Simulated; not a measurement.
# BiBrO (P4/nmm): H_i (antibonding, by Br), q = +1

Aim: the structure, spin and electronic states of H_i (antibonding, by Br) in BiBrO (P4/nmm) with charge +1. The model is a cell of 48 host atoms with 1 H put in.

Method: plane-wave PAW DFT, PBEsol; relaxation and single points of a defect supercell at fixed charge in a uniform background.

### Step 1. Set-up

The cell holds 49 atoms: 16 Bi, 16 Br, 16 O and 1 H. Its edges and angles: a = 11.045 Å, b = 11.045 Å, c = 8.339 Å, α = 90.0°, β = 90.0°, γ = 90.0°. It derives from BiBrO (space group P4/nmm). Nearest the centre at fractional (0.501, 0.375, 0.428): H49 at 0.00 Å, Br8 at 1.59 Å, Br29 at 2.40 Å, Bi27 at 2.69 Å, Br43 at 3.18 Å, Br31 at 3.18 Å, Br18 at 3.66 Å, Br6 at 3.66 Å. The cell carries charge +1.

Coordinates:

```xyz
49
Lattice="7.8102 7.8102 0.0000 -7.8102 7.8102 0.0000 0.0000 0.0000 8.3390" Properties=species:S:1:pos:R:3 pbc="T T T"
Bi    0.0000    1.9525    7.0848
Bi    0.0000    5.8576    7.0848
Bi   -1.9525    3.9051    1.2542
Bi    1.9525    3.9051    1.2542
Br   -1.9525    3.9051    5.5381
Br    1.9525    3.9051    5.5381
Br    0.0000    1.9525    2.8009
Br    0.0000    5.8576    2.8009
O     0.0000    0.0000    0.0000
O     0.0000    3.9051    0.0000
O    -1.9525    1.9525    0.0000
O     1.9525    1.9525    0.0000
Bi   -3.9051    5.8576    7.0848
Bi   -3.9051    9.7627    7.0848
Bi   -5.8576    7.8102    1.2542
Bi   -1.9525    7.8102    1.2542
Br   -5.8576    7.8102    5.5381
Br   -1.9525    7.8102    5.5381
Br   -3.9051    5.8576    2.8009
Br   -3.9051    9.7627    2.8009
O    -3.9051    3.9051    0.0000
O    -3.9051    7.8102    0.0000
O    -5.8576    5.8576    0.0000
O    -1.9525    5.8576    0.0000
Bi    3.9051    5.8576    7.0848
Bi    3.9051    9.7627    7.0848
Bi    1.9525    7.8102    1.2542
Bi    5.8576    7.8102    1.2542
Br    1.9525    7.8102    5.5381
Br    5.8576    7.8102    5.5381
Br    3.9051    5.8576    2.8009
Br    3.9051    9.7627    2.8009
O     3.9051    3.9051    0.0000
O     3.9051    7.8102    0.0000
O     1.9525    5.8576    0.0000
O     5.8576    5.8576    0.0000
Bi    0.0000    9.7627    7.0848
Bi    0.0000   13.6678    7.0848
Bi   -1.9525   11.7152    1.2542
Bi    1.9525   11.7152    1.2542
Br   -1.9525   11.7152    5.5381
Br    1.9525   11.7152    5.5381
Br    0.0000    9.7627    2.8009
Br    0.0000   13.6678    2.8009
O     0.0000    7.8102    0.0000
O     0.0000   11.7152    0.0000
O    -1.9525    9.7627    0.0000
O     1.9525    9.7627    0.0000
H     0.9803    6.8379    3.5706
```

Screening for the image-charge correction: ε∞ = (7.26, 7.26, 5.05), ε0 = (52.25, 52.25, 8.43), from a response run on this crystal (DFPT, PBEsol) at that run's own cell.

The cell's shortest repeat is 8.3 Å.

### Step 2. Geometry, PBEsol

Each atom starts 0.05 Å or so off its site in a random direction: a symmetric start keeps its symmetry, and would miss off-centre moves and Jahn–Teller distortions. Forces are taken at the zone centre alone. The cell holds 1 electron fewer than the neutral one, with a uniform background that keeps it neutral on the whole.

The input, qp1.relax_smeared/input.yaml:

```yaml
crystal:
  lattice:
    - [3.90507521, 3.90507521, 0.0]
    - [-3.90507521, 3.90507521, 0.0]
    - [0.0, 0.0, 8.33899773]
  atoms:
    - { symbol: Bi, position: [0.25, 0.25, 0.84960258] }
    - { symbol: Bi, position: [0.75, 0.75, 0.84960258] }
    - { symbol: Bi, position: [0.25, 0.75, 0.15039742] }
    - { symbol: Bi, position: [0.75, 0.25, 0.15039742] }
    - { symbol: Br, position: [0.25, 0.75, 0.66412126] }
    - { symbol: Br, position: [0.75, 0.25, 0.66412126] }
    - { symbol: Br, position: [0.25, 0.25, 0.33587874] }
    - { symbol: Br, position: [0.75, 0.75, 0.33587874] }
    - { symbol: O, position: [0.0, 0.0, 0.0] }
    - { symbol: O, position: [0.5, 0.5, 0.0] }
    - { symbol: O, position: [0.0, 0.5, 0.0] }
    - { symbol: O, position: [0.5, 0.0, 0.0] }
  supercell: [2, 2, 1]
  defects:
    - { interstitial: { symbol: H, position: [0.500517, 0.375, 0.428176] } }
total_charge: 1
basis:
  ecutwfc: 340
  xc_grid: 2
hamiltonian:
  xc: pbesol
kpoints:
  mp_grid: { grid: [1, 1, 1] }
scf:
  occupations: { method: fermi_dirac, width: 0.01 }
  max_iter: 100
output:
  forces: true
  charged_corrections: { epsilon: [7.26, 7.26, 5.05], static_epsilon: [52.25, 52.25, 8.43] }
relax:
  f_tol: 0.01
  max_steps: 80
  random_displacement: { amplitude: 0.05, seed: 7 }
checkpoint:
  write: "../qp1.relax_smeared.run"
  compress: false
  write_wavefunctions: true
  write_every: 100000
```

Started as:

```sh
> dft run input.yaml --threads 4 --pin off --max-ram 7536MiB --backend cpu --events-out ev --progress --plain --runs-dir out
```

Numbers of over 12 decimals in the logs are rounded to 6 here.

What it wrote:

```text
[... repeated set-up lines and file paths are left out, and long positions are rounded to six places ...]
Warning: basis.ecutwfc = 340 eV is below the records' recommended 420 eV, and the density's cutoff is lower with it unless basis.ecutrho_ratio is high enough to keep the records' density cutoff: compare with a run at a higher cutoff
Engine: dft, x86_64-unknown-linux-gnu
Pseudopotentials: kind: paw
Pseudopotential: Bi, paw, valence charge 15, recommended cutoff 420 eV (normal), Bi.paw
Pseudopotential: Br, paw, valence charge 7, recommended cutoff 420 eV (normal), Br.paw
Pseudopotential: O, paw, valence charge 6, recommended cutoff 420 eV (normal), O.paw
Pseudopotential: H, paw, valence charge 1, recommended cutoff 420 eV (normal), H.paw
Functional definition: PBEsol
  exchange = pbesol_x
  correlation = pbesol_c
Crystal: 49 atoms, lattice volume = 1017.332 Å³
Basis set: ecut = 340 eV, 14461 PW (Γ), exchange–correlation on 144×144×108 points (8 copies of the dense FFT grid, shifted against one another)
Bands: 273, of which v1, the nominal top of the filled ones, is band 224 counted from 1 (223 counted from 0)
Symmetry: 1 space group operations
k-points: 1
Non-local potential: Bi, projectors of the file, l = 0: 2, l = 1: 2, l = 2: 2, l = 3: 2
Non-local potential: Br, projectors of the file, l = 0: 2, l = 1: 2, l = 2: 2
Non-local potential: O, projectors of the file, l = 0: 2, l = 1: 2, l = 2: 1
Non-local potential: H, projectors of the file, l = 0: 2, l = 1: 1
PAW form: soft (Blöchl's): semilocal exchange-correlation on the pseudo side does not see the compensation charge
PAW frozen core: Bi, regenerated for the run's functional, and the local potential with it (the file was generated under x = pbe(κ = 0.804, μ = 0.219515), c = pbe(β = 0.066725))
PAW frozen core: Br, regenerated for the run's functional, and the local potential with it (the file was generated under x = pbe(κ = 0.804, μ = 0.219515), c = pbe(β = 0.066725))
PAW frozen core: O, regenerated for the run's functional, and the local potential with it (the file was generated under x = pbe(κ = 0.804, μ = 0.219515), c = pbe(β = 0.066725))
PAW one-centre angular grid: Bi, 590 points (default); XC on 64 Gauss nodes
PAW one-centre angular grid: Br, 110 points (default); XC on 64 Gauss nodes
PAW one-centre angular grid: O, 110 points (default); XC on 64 Gauss nodes
PAW one-centre angular grid: H, 110 points (default); XC on 64 Gauss nodes
Initial density: superposition of atomic densities (neutral atoms scaled as one to the charged cell's electrons: chi_scale 0, normalization atom), corrected by the library's trained network
Initial wavefunctions: pseudopotential atomic-orbital guess
Functional: x = pbesol(κ = 0.804, μ = 0.123457), c = pbesol(β = 0.046)
SCF iter   1: F=—  HF=-248663.762912 eV  |F-HF|=—  |Δ(HF+E_count)|=         —  Δρ=8.08e-3  dr2=1.45e0  ethr=1.77e-3  ⟨swp⟩=7.0  Hψ=1233  notcnv=0
preconditioner: auto → Resta (q_TF=auto, 2.380 Å⁻¹)  ε∞=3.2  [insulator: Δε(μ)=2.187 eV  Ē_g=16.461 eV  σ=0.010 eV  W_gap=1.00  n_scr=230 (ndim 8)  ℏωp=24.6 eV  f_vac=0.023  D(μ)=0.00/eV (n_scr^D=0)  ε∞_Penn≈3.2]
SCF iter   2: F=—  HF=-248663.413504 eV  |F-HF|=—  |Δ(HF+E_count)|=   3.49e-1  Δρ=2.49e-3  dr2=8.55e-2  ethr=3.25e-4  ⟨swp⟩=3.0  Hψ=415  notcnv=0  defer=40
SCF iter   3: F=—  HF=-248663.398311 eV  |F-HF|=—  |Δ(HF+E_count)|=   1.52e-2  Δρ=1.22e-3  dr2=1.22e-2  ethr=1.91e-5  ⟨swp⟩=3.0  Hψ=361  notcnv=0  defer=40
SCF iter   4: F=—  HF=-248663.397863 eV  |F-HF|=—  |Δ(HF+E_count)|=   4.49e-4  Δρ=9.06e-4  dr2=1.02e-2  ethr=2.71e-6  ⟨swp⟩=3.0  Hψ=394  notcnv=0  defer=40
SCF iter   5: F=—  HF=-248663.396288 eV  |F-HF|=—  |Δ(HF+E_count)|=   1.57e-3  Δρ=1.39e-4  dr2=1.39e-4  ethr=2.28e-6  ⟨swp⟩=2.0  Hψ=374  notcnv=0  defer=40
SCF iter   6: F=—  HF=-248663.396360 eV  |F-HF|=—  |Δ(HF+E_count)|=   7.21e-5  Δρ=8.78e-5  dr2=8.82e-5  ethr=3.10e-8  ⟨swp⟩=3.0  Hψ=429  notcnv=0  defer=40
SCF iter   7: F=—  HF=-248663.396349 eV  |F-HF|=—  |Δ(HF+E_count)|=   1.12e-5  Δρ=2.21e-5  dr2=4.72e-6  ethr=1.97e-8  ⟨swp⟩=2.0  Hψ=372  notcnv=0  defer=40
SCF iter   8: F=-248663.396350 eV  HF=-248663.396349 eV  |F-HF|=3.17e-7  |Δ(HF+E_count)|=   6.23e-7  Δρ=6.06e-6  dr2=3.40e-7  ethr=5.58e-10  ⟨swp⟩=5.0  Hψ=851  notcnv=0
SCF 1 converged in 8 iterations: F = -248663.396350 eV  dr2 = 3.40e-7
  greatest PAW one-centre occupation: 0.991 electrons in one spin orbital (limit 2), on the Bi atom at site 38 (counted from 0), in its partial waves of l = 2
relax step   1: F+E_penalty+E_count = -248663.39634960 eV  Δ(F+E_penalty+E_count) = +0.000e0 eV  max|allowed force component| = 1.571e0 eV/Å  Δτ_max = 0.0000 Å  (8 SCF iters, dr2 threshold 2.50e-6 eV, accepted)
[... the SCF cycles and remarks between the steps are left out from here to the last step ...]
relax step   2: F+E_penalty+E_count = -248664.08630446 eV  Δ(F+E_penalty+E_count) = -6.900e-1 eV  max|allowed force component| = 4.983e-1 eV/Å  Δτ_max = 0.1946 Å  (6 SCF iters, dr2 threshold 1.00e-4 eV, accepted)
relax step   3: F+E_penalty+E_count = -248664.26599576 eV  Δ(F+E_penalty+E_count) = -1.797e-1 eV  max|allowed force component| = 4.172e-1 eV/Å  Δτ_max = 0.1936 Å  (7 SCF iters, dr2 threshold 1.55e-5 eV, accepted)
relax step   4: F+E_penalty+E_count = -248664.33911537 eV  Δ(F+E_penalty+E_count) = -7.312e-2 eV  max|allowed force component| = 5.627e-1 eV/Å  Δτ_max = 0.1510 Å  (6 SCF iters, dr2 threshold 1.75e-5 eV, accepted)
relax step   5: F+E_penalty+E_count = -248664.37629881 eV  Δ(F+E_penalty+E_count) = -3.718e-2 eV  max|allowed force component| = 2.224e-1 eV/Å  Δτ_max = 0.1074 Å  (5 SCF iters, dr2 threshold 1.00e-4 eV, accepted)
relax step   6: F+E_penalty+E_count = -248664.39524824 eV  Δ(F+E_penalty+E_count) = -1.895e-2 eV  max|allowed force component| = 9.458e-2 eV/Å  Δτ_max = 0.1888 Å  (6 SCF iters, dr2 threshold 7.72e-6 eV, accepted)
relax step   7: F+E_penalty+E_count = -248664.40250767 eV  Δ(F+E_penalty+E_count) = -7.259e-3 eV  max|allowed force component| = 4.166e-2 eV/Å  Δτ_max = 0.0494 Å  (6 SCF iters, dr2 threshold 1.40e-6 eV, accepted)
relax step   8: F+E_penalty+E_count = -248664.40360572 eV  Δ(F+E_penalty+E_count) = -1.098e-3 eV  max|allowed force component| = 1.551e-2 eV/Å  Δτ_max = 0.0108 Å  (6 SCF iters, dr2 threshold 3.14e-7 eV, accepted)
SCF iter   1: F=—  HF=-248664.403791 eV  |F-HF|=—  |Δ(HF+E_count)|=         —  Δρ=8.40e-5  dr2=5.67e-5  ethr=1.41e-7  ⟨swp⟩=5.0  Hψ=682  notcnv=0  defer=41
SCF iter   2: F=—  HF=-248664.403684 eV  |F-HF|=—  |Δ(HF+E_count)|=   1.07e-4  Δρ=3.98e-5  dr2=9.79e-6  ethr=1.27e-8  ⟨swp⟩=2.0  Hψ=489  notcnv=0  defer=41
SCF iter   3: F=—  HF=-248664.403683 eV  |F-HF|=—  |Δ(HF+E_count)|=   1.07e-6  Δρ=1.98e-5  dr2=3.87e-6  ethr=2.19e-9  ⟨swp⟩=2.0  Hψ=410  notcnv=0  defer=41
SCF iter   4: F=—  HF=-248664.403682 eV  |F-HF|=—  |Δ(HF+E_count)|=   4.62e-7  Δρ=7.56e-6  dr2=6.29e-7  ethr=8.65e-10  ⟨swp⟩=3.0  Hψ=379  notcnv=0  defer=41
SCF iter   5: F=-248664.403682 eV  HF=-248664.403682 eV  |F-HF|=6.93e-9  |Δ(HF+E_count)|=   5.17e-8  Δρ=1.73e-6  dr2=3.83e-8  ethr=2.23e-11  ⟨swp⟩=4.0  Hψ=994  notcnv=0
SCF 9 converged in 5 iterations: F = -248664.403682 eV  dr2 = 3.83e-8
relax step   9: F+E_penalty+E_count = -248664.40368239 eV  Δ(F+E_penalty+E_count) = -7.667e-5 eV  max|allowed force component| = 3.991e-3 eV/Å  Δτ_max = 0.0032 Å  (5 SCF iters, accepted)
NSCF: frozen V_eff on 1 k-points
the band table was solved once a step of the walk had ended and its energy, with any forces and stress, was formed, with the checks that follow a solve (1006 applications of the Hamiltonian). They found nothing against the state; [...]
SCF converged after 5 iterations
Free energy (F): -248664.403682 eV
Harris-Foulkes:  -248664.403682 eV  (|F-HF|=6.93e-9)
Internal energy: -248664.403682 eV  (E = F + TS)
E sigma→0 (E₀):  -248664.403682 eV
Fermi energy:    8.217625 eV
--- Per-component energies (eV) ---
  E_band       = -1988.170687
  E_kinetic    = 9772.060143
  E_local      = -45967.889347  (includes V_loc(G=0)·N_el)
  E_nonlocal   = 10943.554981
  E_hartree    = 17054.958621
  E_xc         = -7776.501336
  E_vxc        = -5489.395555  (∫ρ·V_xc dr)
  E_paw        = -205828.275257  (= ΣΔE_a)
  E_vpaw       = -5356.469232  (= ΣTr[D̂ρ^β])
  E_aug_tail   = 0.040624  (compensation charges beyond the density's cutoff)
  E_ewald      = -26865.829078
  E_core_change = 3.476967  (= ΣΔE_core)
  E_smearing   = -0.000000  (= −TS)
  E_closure    = 0.000000  (closes the sum)
  E_deformation_potential = 14.006364  (in the stress; not in F)
  Σ components = -248664.403682   (vs F -248664.403682, Δ=0.00e0)
--- Forces (eV/Å), atoms counted from 1 ---
  atom   1  Bi    -0.00009571    -0.00081078    -0.00106032
  atom   2  Bi     0.00006963     0.00107833    -0.00133698
  [... 3 atoms left out ...]
  atom   6  Br     0.00036804    -0.00037003     0.00042127
  [... 1 atom left out ...]
  atom   8  Br    -0.00399130    -0.00355073    -0.00299902
  [... 9 atoms left out ...]
  atom  18  Br    -0.00029180     0.00072160     0.00028611
  [... 8 atoms left out ...]
  atom  27  Bi    -0.00050156     0.00025475     0.00160010
  [... 1 atom left out ...]
  atom  29  Br     0.00324414     0.00373842     0.00392689
  [... 1 atom left out ...]
  atom  31  Br     0.00013052    -0.00014411     0.00041800
  [... 11 atoms left out ...]
  atom  43  Br    -0.00019168     0.00008967     0.00007514
  [... 1 atom left out ...]
  atom  45  O     -0.00020032     0.00132729     0.00085273
  [... 3 atoms left out ...]
  atom  49  H      0.00057209    -0.00025138    -0.00146162
  max |Σ_I F_I| component: 2.33e-5 eV/Å
--- Charged-cell corrections in eV (Makov–Payne, q = +1.000 e, ε = [52.250, 52.250, 8.430]) ---
  F (periodic)     = -248664.403682  (uncorrected; the corrections below are reported, never added to it)
  E_corr1          = +0.060003  (monopole, q²α_M/2ε̄L, of the cell on which ε is isotropic)
  F Makov-Payne    = -248664.343680  (F + E_corr1; no measured alignment; for a localised charge, not one spread in a band: unchecked)
  no potential alignment in this run, which stands beside a crystal: run the host's input off dft write-host-input, and read the two finished runs by dft place-levels (neither reads a slab, a wire or a sheet, whose cell leaves a vacuum)
--- Band table (eV) ---
  k-point 0: bands = ["-15.0453", "-15.0221", "-15.0163", "-15.0057", [... 265 left out ...] "13.3577", "13.5894", "13.7615", "13.9938"]
--- Relaxed structure (9 steps of the walk, 9 accepted, 0 SCFs on fresh bases) ---
  F+E_penalty+E_count = -248664.40368239 eV   max|allowed force component| = 3.991e-3 eV/Å
  atoms:
    - { symbol: Bi, position: [0.125956, 0.122937, 0.848429] }
    - { symbol: Bi, position: [0.370780, 0.374305, 0.855238] }
    [... 3 atoms left out ...]
    - { symbol: Br, position: [0.373097, 0.122391, 0.660453] }
    [... 1 atom left out ...]
    - { symbol: Br, position: [0.382303, 0.374303, 0.366867] }
    [... 9 atoms left out ...]
    - { symbol: Br, position: [0.373085, 0.626218, 0.660453] }
    [... 8 atoms left out ...]
    - { symbol: Bi, position: [0.628848, 0.374315, 0.141091] }
    [... 1 atom left out ...]
    - { symbol: Br, position: [0.617392, 0.374307, 0.629449] }
    [... 1 atom left out ...]
    - { symbol: Br, position: [0.626575, 0.122396, 0.335887] }
    [... 11 atoms left out ...]
    - { symbol: Br, position: [0.626580, 0.626226, 0.335901] }
    [... 1 atom left out ...]
    - { symbol: O, position: [0.499825, 0.498737, -0.001853] }
    [... 3 atoms left out ...]
    - { symbol: H, position: [0.499830, 0.374347, 0.498280] }
```

It took 23 s on 4 threads of Intel Xeon Platinum 8488C (Sapphire Rapids), shared host; peak memory 1.1 GiB.

Step by step:

```
step  energy less that of the first step (eV)  largest force component (eV/Å)
   1                                   0.0000                          1.5712
   2                                  -0.6900                          0.4983
   3                                  -0.8696                          0.4172
   4                                  -0.9428                          0.5627
   5                                  -0.9799                          0.2224
   6                                  -0.9989                          0.0946
   7                                  -1.0062                          0.0417
   8                                  -1.0073                          0.0155
   9                                  -1.0073                          0.0040
```

The atoms that moved most (Å, from the sites as typed, ahead of the random displacement, the mean shift of all atoms taken out):

```
atom      dx      dy      dz  length
 H49  -0.004  -0.004   0.587   0.588
Br29  -0.058  -0.058  -0.286   0.298
 Br8   0.058   0.058   0.261   0.274
Bi27   0.031   0.031  -0.075   0.087
Bi26   0.047   0.047  -0.015   0.068
 Bi3  -0.047  -0.047  -0.009   0.067
 Bi2  -0.032  -0.032   0.050   0.067
 O48   0.003  -0.007  -0.051   0.051
```

The largest force component ends at 0.0040 eV/Å, within the tolerance of 0.01 eV/Å. The energy fell by 1.01 eV, counted from the randomly displaced start.

Neighbours of H49 at the end:

```
atom  distance (Å)
Br29         1.698
 Br8         1.699
 Bi2         3.300
Bi27         3.302
Br18         3.395
 Br6         3.396
Br43         3.396
Br31         3.397
```

Among the atoms that came to bonding distance: Br29–H49 1.70 Å (from 2.40).

[end of part 1 of 2]

[Logs are printed without paths, hosts, clocks, repeated set-up lines and the standing remarks that a program may print on its own settings, such as how far it seeks lower states.]

[Hosts, paths, dates, database ids (printed as entryN), source tags and the programs' standing remarks are cut or masked in the printed files.]

[A defect's name tells the site on which it was built; relaxed atoms can leave that site.]

[For some hosts the program warned that the k-mesh of the response run may be too coarse for force constants and the static dielectric constant; such warnings are not shown here.]
